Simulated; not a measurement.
# Si2Ni (Fm-3m) under biaxial strain in the (111) plane

Wanted: the shifts of the zone-centre modes of Si2Ni (Fm-3m) with strain.

Main program and level: unnamed code; DFT PBEsol, scalar-relativistic, plane waves, PAW; PAW set soft_1.

Most raw output is cut from this account.

## Step 1: The structure

It takes space group Fm-3m (No. 225, cubic). The conventional cell has a = 5.406 Å, b = 5.406 Å, c = 5.406 Å, α = 90.00°, β = 90.00°, γ = 90.00°. Nearest to Si lie 4 Ni at 2.34 Å. Nearest to Ni lie 8 Si at 2.34 Å. Farther neighbours are not listed.

## Step 2: Bringing the structure to rest

Harmonic phonons are second derivatives at a point where the forces vanish, and they are wanted at zero stress, so atoms and cell are relaxed first.

File input.yaml:

```yaml
crystal:
  lattice:
    - [0.0, 2.703, 2.703]
    - [2.703, 0.0, 2.703]
    - [2.703, 2.703, 0.0]
  atoms:
    - { symbol: Si, position: [0.25, 0.25, 0.25] }
    - { symbol: Si, position: [0.75, 0.75, 0.75] }
    - { symbol: Ni, position: [0.0, 0.0, 0.0] }
kpoints:
  mp_grid: { grid: [14, 14, 14] }
hamiltonian:
  xc: pbesol
  pseudopotentials: { kind: paw, paw: { folder: soft_1 }, xc_functional: pbe }
scf:
  occupations: { method: gaussian, width: 0.1 }
output:
  forces: true
  stress: true
  eigenvalues: true
relax:
  adjacent_minimum: "off"
  f_tol: 0.005
  max_steps: 80
  cell: { stress_tol: 0.05 }
```

Command:

```
$ dft run input.yaml --threads 4 --pin off --max-ram 10240MiB --backend cpu --events-out ev --progress --plain --runs-dir out
```

The job ended after 40 s (4 threads of Intel Xeon at 2.50GHz (Skylake/Cascade Lake), shared host; peak memory 0.41 GiB).

This run has no spin polarisation, although Ni can carry a moment.

Step by step:

| step | energy less that of the first step (eV) | largest force component (eV/Å) | pressure (GPa) | volume (Å³) |
| --- | --- | --- | --- | --- |
| 1 | 0.0000 | 0.0000 | -1.28 | 39.50 |
| 2 | -0.0011 | 0.0000 | -0.58 | 39.32 |
| 3 | -0.0014 | 0.0000 | 0.01 | 39.17 |
| 4* | -0.0013 | 0.0000 | 0.01 | 39.17 |

Relaxation steps marked * repeat the geometry before them on a plane-wave basis chosen anew for their cell, so energy and pressure can jump there.

The run keeps the 48 symmetry operations that it works with, so distortions that break them were not tested.

| conventional cell, symmetrised | before | after | change |
| --- | --- | --- | --- |
| a (Å) | 5.406 | 5.391 | -0.3 % |
| b (Å) | 5.406 | 5.391 | -0.3 % |
| c (Å) | 5.406 | 5.391 | -0.3 % |
| volume (Å³/atom) | 13.17 | 13.06 | -0.8 % |

Final coordinates:

```xyz
3
Lattice="0.0000 2.6956 2.6956 2.6956 0.0000 2.6956 2.6956 2.6956 0.0000" Properties=species:S:1:pos:R:3 pbc="T T T"
Si    1.3478    1.3478    1.3478
Si    4.0433    4.0433    4.0433
Ni    0.0000    0.0000    0.0000
```

This step gave:

```
pressure          : 0.008794 GPa
volume per atom   : 13.06 Å³
gap on the k-mesh : 0 eV
```

In this step the volume went from 13.17 to 13.06 Å³/atom.

## Step 3: Tight relaxation

Phonons need small forces and stress, so the relaxation is finished with tight tolerances on 16×16×16 k points.

input.yaml, the sections that differ from step 2:

```yaml
crystal:
  lattice:
    - [0.0, 2.6955601789, 2.6955601789]
    - [2.6955601789, 0.0, 2.6955601789]
    - [2.6955601789, 2.6955601789, 0.0]
  atoms:
    - { symbol: Si, position: [0.25, 0.25, 0.25] }
    - { symbol: Si, position: [0.75, 0.75, 0.75] }
    - { symbol: Ni, position: [0.0, 0.0, 0.0] }
kpoints:
  mp_grid: { grid: [16, 16, 16] }
scf:
  occupations: { method: methfessel_paxton, width: 0.2 }
relax:
  adjacent_minimum: "off"
  f_tol: 0.001
  max_steps: 60
  cell: { stress_tol: 0.01 }
# hamiltonian, output: as in step 2
```

Run time: 50 s. Hardware: 4 threads; peak memory 0.44 GiB; 51 s of CPU time.

Little changed from the start: no atom moved by 0.005 Å and no cell edge by 0.1 %.

This step gave:

```
pressure        : -3.19e-4 GPa
volume per atom : 13.05 Å³
```

The forces vanish by symmetry and the pressure is 0.000 GPa, within the tolerances set. The cell now holds 13.05 Å³/atom.

## Step 4: Modes at rest

The force constants come from the linear response of the density to a displacement.

The modes at rest are the reference of the series.

input.yaml, the sections that differ from step 3:

```yaml
crystal:
  lattice:
    - [0.0, 2.6947936977, 2.6947936977]
    - [2.6947936977, 0.0, 2.6947936977]
    - [2.6947936977, 2.6947936977, 0.0]
  atoms:
    - { symbol: Si, position: [0.25, 0.25, 0.25] }
    - { symbol: Si, position: [0.75, 0.75, 0.75] }
    - { symbol: Ni, position: [0.0, 0.0, 0.0] }
output:
  eigenvalues: true
phonons:
  method: dfpt
# kpoints, hamiltonian, scf: as in step 3
# relax: removed
```

It took 1.7 min on 4 threads; peak memory 0.96 GiB; 2.5 min of CPU time.

Numbers from this step:

```
sum-rule residual before enforcement                    : 6.61e-5 eV/Å²
point group                                             : m-3m
highest optical mode at the zone centre (no LO-TO term) : 329.1 cm⁻¹
lowest optical zone-centre mode                         : 310.8 cm⁻¹
```

Patterns of degenerate modes are one choice out of their space. The modes at Γ (shares of kinetic energy by element, %):

| mode | frequency (cm⁻¹) | symmetry | Si % | Ni % |
| --- | --- | --- | --- | --- |
| 1 | 0.0 | acoustic | 49 | 51 |
| 2 | 0.0 | acoustic | 49 | 51 |
| 3 | 0.0 | acoustic | 49 | 51 |
| 4 | 310.8 | T1u | 51 | 49 |
| 5 | 310.8 | T1u | 51 | 49 |
| 6 | 310.8 | T1u | 51 | 49 |
| 7 | 329.1 | T2g | 100 | 0 |
| 8 | 329.1 | T2g | 100 | 0 |
| 9 | 329.1 | T2g | 100 | 0 |

Displacements in mode 5 (310.8 cm⁻¹), the largest set to 1:
```
Si1 -0.19  0.33 -1.00
Si2 -0.19  0.33 -1.00
Ni3  0.18 -0.31  0.96
```

Displacements in mode 8 (329.1 cm⁻¹), the largest set to 1:
```
Si1 -0.05 -0.32 -1.00
Si2  0.05  0.32  1.00
Ni3  0.00  0.00  0.00
```

Before it was imposed, the acoustic sum rule was missed by 6.6e-5 eV/Å². Small misses are needed for a sound result but don't prove that mesh and cutoff are converged. The lowest optical mode is real, 311 cm⁻¹.

## Step 5: Relaxation of a member: biaxial strain of +4 % in the (111) plane

The cell takes a biaxial strain of +4 % in the (111) plane. The strained lengths are held, while the rest of the cell and the atoms relax.

input.yaml, the sections that differ from step 4:

```yaml
crystal:
  lattice:
    - [-0.1085069781, 2.6940784675, 2.6940784675]
    - [2.6940784675, -0.1085069781, 2.6940784675]
    - [2.6940784675, 2.6940784675, -0.1085069781]
  atoms:
    - { symbol: Si, position: [0.2538605638, 0.2538605638, 0.2538605638] }
    - { symbol: Si, position: [0.7461394362, 0.7461394362, 0.7461394362] }
    - { symbol: Ni, position: [0.0, 0.0, 0.0] }
  conventional_axes: [[-1, 1, 0], [0, -1, 1], [1, 1, 1]]
output:
  forces: true
  stress: true
  eigenvalues: true
relax:
  adjacent_minimum: "off"
  f_tol: 0.001
  max_steps: 60
  cell: { stress_tol: 0.01, fix: [a, b, gamma] }
# kpoints, hamiltonian, scf: as in step 4
# phonons: removed
```

Wall time 47 s (4 threads); peak memory 0.6 GiB.

Step by step:

| step | energy less that of the first step (eV) | largest force component (eV/Å) | pressure (GPa) | volume (Å³) |
| --- | --- | --- | --- | --- |
| 1 | 0.0000 | 0.0377 | -7.80 | 41.47 |
| 2 | -0.0015 | 0.0171 | -7.29 | 41.30 |
| 3 | -0.0018 | 0.0007 | -6.97 | 41.20 |
| 4 | -0.0018 | 0.0002 | -6.98 | 41.21 |
| 5* | -0.0017 | 0.0002 | -6.98 | 41.21 |

Relaxation steps marked * repeat the geometry before them on a plane-wave basis chosen anew for their cell, so energy and pressure can jump there.

Forces are held to the 12 operations that the run works with; a distortion that breaks them can't arise in this run.

| conventional cell, symmetrised | before | after | change |
| --- | --- | --- | --- |
| a (Å) | 3.963 | 3.963 | +0.0 % |
| b (Å) | 3.963 | 3.963 | +0.0 % |
| c (Å) | 9.145 | 9.087 | -0.6 % |
| volume (Å³/atom) | 13.82 | 13.74 | -0.6 % |

The atoms that moved most (Å, as changes of fractional coordinates times the final cell):

| atom | dx | dy | dz | length |
| --- | --- | --- | --- | --- |
| Si2 | -0.006 | -0.006 | -0.006 | 0.011 |
| Si1 | 0.006 | 0.006 | 0.006 | 0.011 |

The relaxed structure:

```cif
data_structure
_symmetry_space_group_name_H-M 'P 1'
_symmetry_Int_Tables_number 1
_cell_length_a 3.7962
_cell_length_b 3.7962
_cell_length_c 3.7962
_cell_angle_alpha 62.938
_cell_angle_beta 62.938
_cell_angle_gamma 62.938
_cell_volume 41.21
loop_
_atom_site_label
_atom_site_type_symbol
_atom_site_fract_x
_atom_site_fract_y
_atom_site_fract_z
_atom_site_occupancy
Si1 Si 0.25507 0.25507 0.25507 1
Si2 Si 0.74493 0.74493 0.74493 1
Ni3 Ni 0.00000 0.00000 0.00000 1
```

Numbers from this step:

```yaml
pressure: -6.984 GPa
volume_per_atom: 13.74 Å³
```

The largest force component left is 0.24 meV/Å.

## Step 6: Zone-centre modes of the member: biaxial strain of +4 % in the (111) plane

The zone-centre modes follow for biaxial strain of +4 % in the (111) plane.

input.yaml, the sections that differ from step 5:

```yaml
crystal:
  lattice:
    - [-0.1196288411, 2.6829566045, 2.6829566045]
    - [2.6829566045, -0.1196288411, 2.6829566045]
    - [2.6829566045, 2.6829566045, -0.1196288411]
  atoms:
    - { symbol: Si, position: [0.2550680155, 0.2550680155, 0.2550680155] }
    - { symbol: Si, position: [0.7449319845, 0.7449319845, 0.7449319845] }
    - { symbol: Ni, position: [0.0, 0.0, 0.0] }
output:
  eigenvalues: true
phonons:
  method: dfpt
# kpoints, hamiltonian, scf: as in step 5
# relax: removed
```

Wall time 2.2 min (4 threads); peak memory 2.4 GiB.

Numbers from this step:

```
sum-rule residual before enforcement                    : 2.78e-5 eV/Å²
point group                                             : -3m
highest optical mode at the zone centre (no LO-TO term) : 331.9 cm⁻¹
lowest optical zone-centre mode                         : 254.8 cm⁻¹
```

Patterns of degenerate modes are one choice out of their space. Modes at Γ, with each element's share of the kinetic energy:

| mode | frequency (cm⁻¹) | symmetry | Si % | Ni % |
| --- | --- | --- | --- | --- |
| 1 | 0.0 | acoustic | 49 | 51 |
| 2 | 0.0 | acoustic | 49 | 51 |
| 3 | 0.0 | acoustic | 49 | 51 |
| 4 | 254.8 | Eu | 51 | 49 |
| 5 | 254.8 | Eu | 51 | 49 |
| 6 | 280.1 | Eg | 100 | 0 |
| 7 | 280.1 | Eg | 100 | 0 |
| 8 | 321.1 | A2u | 51 | 49 |
| 9 | 331.9 | A1g | 100 | 0 |

Displacements in mode 5 (254.8 cm⁻¹), the largest set to 1:
```
Si1  0.00 -1.00  1.00
Si2  0.00 -1.00  1.00
Ni3  0.00  0.96 -0.96
```

Displacements in mode 9 (331.9 cm⁻¹), the largest set to 1:
```
Si1 -1.00 -1.00 -1.00
Si2  1.00  1.00  1.00
Ni3  0.00  0.00  0.00
```

The lowest optical mode is real, 255 cm⁻¹, and the highest lies at 331.9 cm⁻¹.

## Step 7: A member of the series: biaxial strain of -4 % in the (111) plane

The cell takes a biaxial strain of -4 % in the (111) plane. The strained lengths are held, while the rest of the cell and the atoms relax.

input.yaml, the sections that differ from step 6:

```yaml
crystal:
  lattice:
    - [0.1223806007, 2.7093825506, 2.7093825506]
    - [2.7093825506, 0.1223806007, 2.7093825506]
    - [2.7093825506, 2.7093825506, 0.1223806007]
  atoms:
    - { symbol: Si, position: [0.2450616316, 0.2450616316, 0.2450616316] }
    - { symbol: Si, position: [0.7549383684, 0.7549383684, 0.7549383684] }
    - { symbol: Ni, position: [0.0, 0.0, 0.0] }
  conventional_axes: [[-1, 1, 0], [0, -1, 1], [1, 1, 1]]
output:
  forces: true
  stress: true
  eigenvalues: true
relax:
  adjacent_minimum: "off"
  f_tol: 0.001
  max_steps: 60
  cell: { stress_tol: 0.01, fix: [a, b, gamma] }
# kpoints, hamiltonian, scf: as in step 6
# phonons: removed
```

Elapsed: 48 s, on 4 threads; peak memory 0.58 GiB.

Relaxation path:

| step | energy less that of the first step (eV) | largest force component (eV/Å) | pressure (GPa) | volume (Å³) |
| --- | --- | --- | --- | --- |
| 1 | 0.0000 | 0.0624 | 10.18 | 37.08 |
| 2 | -0.0028 | 0.0469 | 9.31 | 37.25 |
| 3 | -0.0047 | 0.0012 | 8.05 | 37.49 |
| 4 | -0.0047 | 0.0002 | 7.99 | 37.50 |
| 5* | -0.0048 | 0.0002 | 7.99 | 37.50 |

Relaxation steps marked * repeat the geometry before them on a plane-wave basis chosen anew for their cell, so energy and pressure can jump there.

The run keeps the 12 symmetry operations that it works with, so distortions that break them were not tested.

| conventional cell, symmetrised | before | after | change |
| --- | --- | --- | --- |
| a (Å) | 3.659 | 3.659 | +0.0 % |
| b (Å) | 3.659 | 3.659 | +0.0 % |
| c (Å) | 9.598 | 9.706 | +1.1 % |
| volume (Å³/atom) | 12.36 | 12.50 | +1.1 % |

The atoms that moved most (Å, as changes of fractional coordinates times the final cell):

| atom | dx | dy | dz | length |
| --- | --- | --- | --- | --- |
| Si1 | -0.011 | -0.011 | -0.011 | 0.018 |
| Si2 | 0.011 | 0.011 | 0.011 | 0.018 |

Final coordinates:

```xyz
3
Lattice="0.1433 2.7303 2.7303 2.7303 0.1433 2.7303 2.7303 2.7303 0.1433" Properties=species:S:1:pos:R:3 pbc="T T T"
Si    1.3627    1.3627    1.3627
Si    4.2412    4.2412    4.2412
Ni    0.0000    0.0000    0.0000
```

Numbers from this step:

```yaml
pressure: 7.994 GPa
volume_per_atom: 12.50 Å³
```

The largest force component left is 0.22 meV/Å.

## Step 8: Modes of this member: biaxial strain of -4 % in the (111) plane

The zone-centre modes follow for biaxial strain of -4 % in the (111) plane.

input.yaml, the sections that differ from step 7:

```yaml
crystal:
  lattice:
    - [0.1432881286, 2.7302900785, 2.7302900785]
    - [2.7302900785, 0.1432881286, 2.7302900785]
    - [2.7302900785, 2.7302900785, 0.1432881286]
  atoms:
    - { symbol: Si, position: [0.2431684654, 0.2431684654, 0.2431684654] }
    - { symbol: Si, position: [0.7568315346, 0.7568315346, 0.7568315346] }
    - { symbol: Ni, position: [0.0, 0.0, 0.0] }
output:
  eigenvalues: true
phonons:
  method: dfpt
# kpoints, hamiltonian, scf: as in step 7
# relax: removed
```

It took 2.2 min on 4 threads; peak memory 2.2 GiB.

Numbers from this step:

- sum-rule residual before enforcement: 5.87e-6 eV/Å²
- highest optical mode at the zone centre (no LO-TO term): 377.3 cm⁻¹
- lowest optical zone-centre mode: 296.4 cm⁻¹

Patterns of degenerate modes are one choice out of their space. The modes at Γ (shares of kinetic energy by element, %):

| mode | frequency (cm⁻¹) | symmetry | Si % | Ni % |
| --- | --- | --- | --- | --- |
| 1 | 0.0 | acoustic | 49 | 51 |
| 2 | 0.0 | acoustic | 49 | 51 |
| 3 | 0.0 | acoustic | 49 | 51 |
| 4 | 296.4 | A2u | 51 | 49 |
| 5 | 319.1 | A1g | 100 | 0 |
| 6 | 353.5 | Eu | 51 | 49 |
| 7 | 353.5 | Eu | 51 | 49 |
| 8 | 377.3 | Eg | 100 | 0 |
| 9 | 377.3 | Eg | 100 | 0 |

The lowest optical mode is real, 296 cm⁻¹, and the highest lies at 377.3 cm⁻¹.

Between step 4 and this run (strain -4 %) the value for the highest optical mode at the zone centre (no LO-TO term) moves from 329 cm⁻¹ to 377 cm⁻¹ (+15 %).

## Step 9: The series together

The members are set side by side, also those not shown above.

Stress is positive in compression; energies are extrapolated to zero smearing, and E0 is that at rest; the edges not held and the atoms are relaxed in each cell; all runs use 16×16×16 k points and Methfessel-Paxton smearing of 0.2 eV. State of the crystal along the series:

| strain (%) | in-plane stress (GPa) | free strain along [111] (%) | E - E0 (meV/atom) |
| --- | --- | --- | --- |
| -4 | 11.99 | 3.976 | 39.17 |
| -3 | 9.016 | 2.812 | 22.14 |
| -2 | 6.064 | 1.74 | 9.929 |
| -1 | 3.058 | 0.8038 | 2.46 |
| 0 | -3.19e-4 | 0 | 0 |
| 1 | -2.821 | -0.7501 | 2.341 |
| 2 | -5.51 | -1.442 | 9.124 |
| 3 | -8.177 | -2.04 | 20.36 |
| 4 | -10.48 | -2.659 | 35.78 |

Optical modes are counted from below at rest and tracked from member to member by their patterns, and modes that stay within 0.3 cm⁻¹ of each other stand once; labels, where given, are those at rest, then, where named, those of the strained cell; the edges not held and the atoms are relaxed in each cell; all runs use 16×16×16 k points and Methfessel-Paxton smearing of 0.2 eV. Optical modes along the series:

| strain (%) | optical mode 1 T1u to Eu pair part (cm⁻¹) | optical mode 2 T1u to A2u single part (cm⁻¹) | optical mode 3 T2g to Eg pair part (cm⁻¹) | optical mode 4 T2g to A1g single part (cm⁻¹) |
| --- | --- | --- | --- | --- |
| -4 | 353.5 | 296.4 | 377.3 | 319.1 |
| -3 | 344.2 | 299.4 | 365.1 | 326.7 |
| -2 | 334.3 | 303.9 | 353.7 | 324 |
| -1 | 323.3 | 308 | 342.7 | 327.7 |
| 0 | 310.8 | 310.8 | 329.1 | 329.1 |
| 1 | 297.4 | 313.3 | 316.8 | 331.1 |
| 2 | 283.5 | 316.1 | 307.2 | 334.8 |
| 3 | 269.2 | 318.4 | 294.9 | 334.9 |
| 4 | 254.8 | 321.1 | 280.1 | 331.9 |

Value and slope at zero strain of a cubic (a lower polynomial where under five rows exist) through the rows within 2 % of rest. Slopes at rest:

| mode | frequency (cm⁻¹) | shift per percent of strain (cm⁻¹) | shift per GPa of compressive stress (cm⁻¹) |
| --- | --- | --- | --- |
| optical mode 1 T1u to Eu pair part | 310.8 | -13.03 | 4.41 |
| optical mode 2 T1u to A2u single part | 310.8 | 2.5 | -0.85 |
| optical mode 3 T2g to Eg pair part | 329.3 | -13.41 | 4.54 |
| optical mode 4 T2g to A1g single part | 329.2 | 1.38 | -0.47 |

## Step 10: Summary of results

```json
{
 "members": "9",
 "highest optical mode at the zone centre (no LO-TO term), at rest": "329.1 cm⁻¹",
 "biaxial modulus in the (111) plane": "295 GPa",
 "optical mode 1 T1u to Eu pair part, shift per percent": "-13.03 cm⁻¹",
 "optical mode 2 T1u to A2u single part, shift per percent": "2.50 cm⁻¹",
 "optical mode 3 T2g to Eg pair part, shift per percent": "-13.41 cm⁻¹",
 "optical mode 4 T2g to A1g single part, shift per percent": "1.38 cm⁻¹"
}
```

What this shows: The stress changes by 2.95 GPa for each percent, a biaxial modulus of 295 GPa in the (111) plane. For each percent the free edge responds with -0.77 %. The strain lowers the symmetry: the level at 329.1 cm⁻¹ splits, into 377.3 and 319.1 cm⁻¹ at -4 %. Within 2 % of rest optical mode 2 T1u to A2u single part and optical mode 4 T2g to A1g single part bend away from a straight line, so a single slope holds only near rest. The fastest shift in the table of slopes is -13.4 cm⁻¹ for each percent (optical mode 3 T2g to Eg pair part), or 4.5 cm⁻¹ for each GPa of compressive stress. For small strain, the measured shift of a line that Raman or infrared light can see, divided by its slope, estimates the stress, if the state of stress is of this kind. These are harmonic frequencies at zero temperature: anharmonic shifts, linewidths and thermal expansion are left out. With no gap, or one that is small against the smearing, the frequencies hang on the k mesh and the smearing, most of all near Kohn anomalies. The runs are without spin polarisation, although Ni often carries a moment. The PAW files were made for PBE; the program adapts parts of them to the functional of the run, but their partial waves stay those of PBE, an approximation that was not tested in this session. Only the zone centre was solved, so an instability at another wavevector cannot show here.

[Logs are printed without paths, hosts, clocks, repeated set-up lines and the standing remarks that a program may print on its own settings, such as how far it seeks lower states.]

[Hosts, paths, dates, database ids (printed as entryN), source tags and the programs' standing remarks are cut or masked in the printed files.]
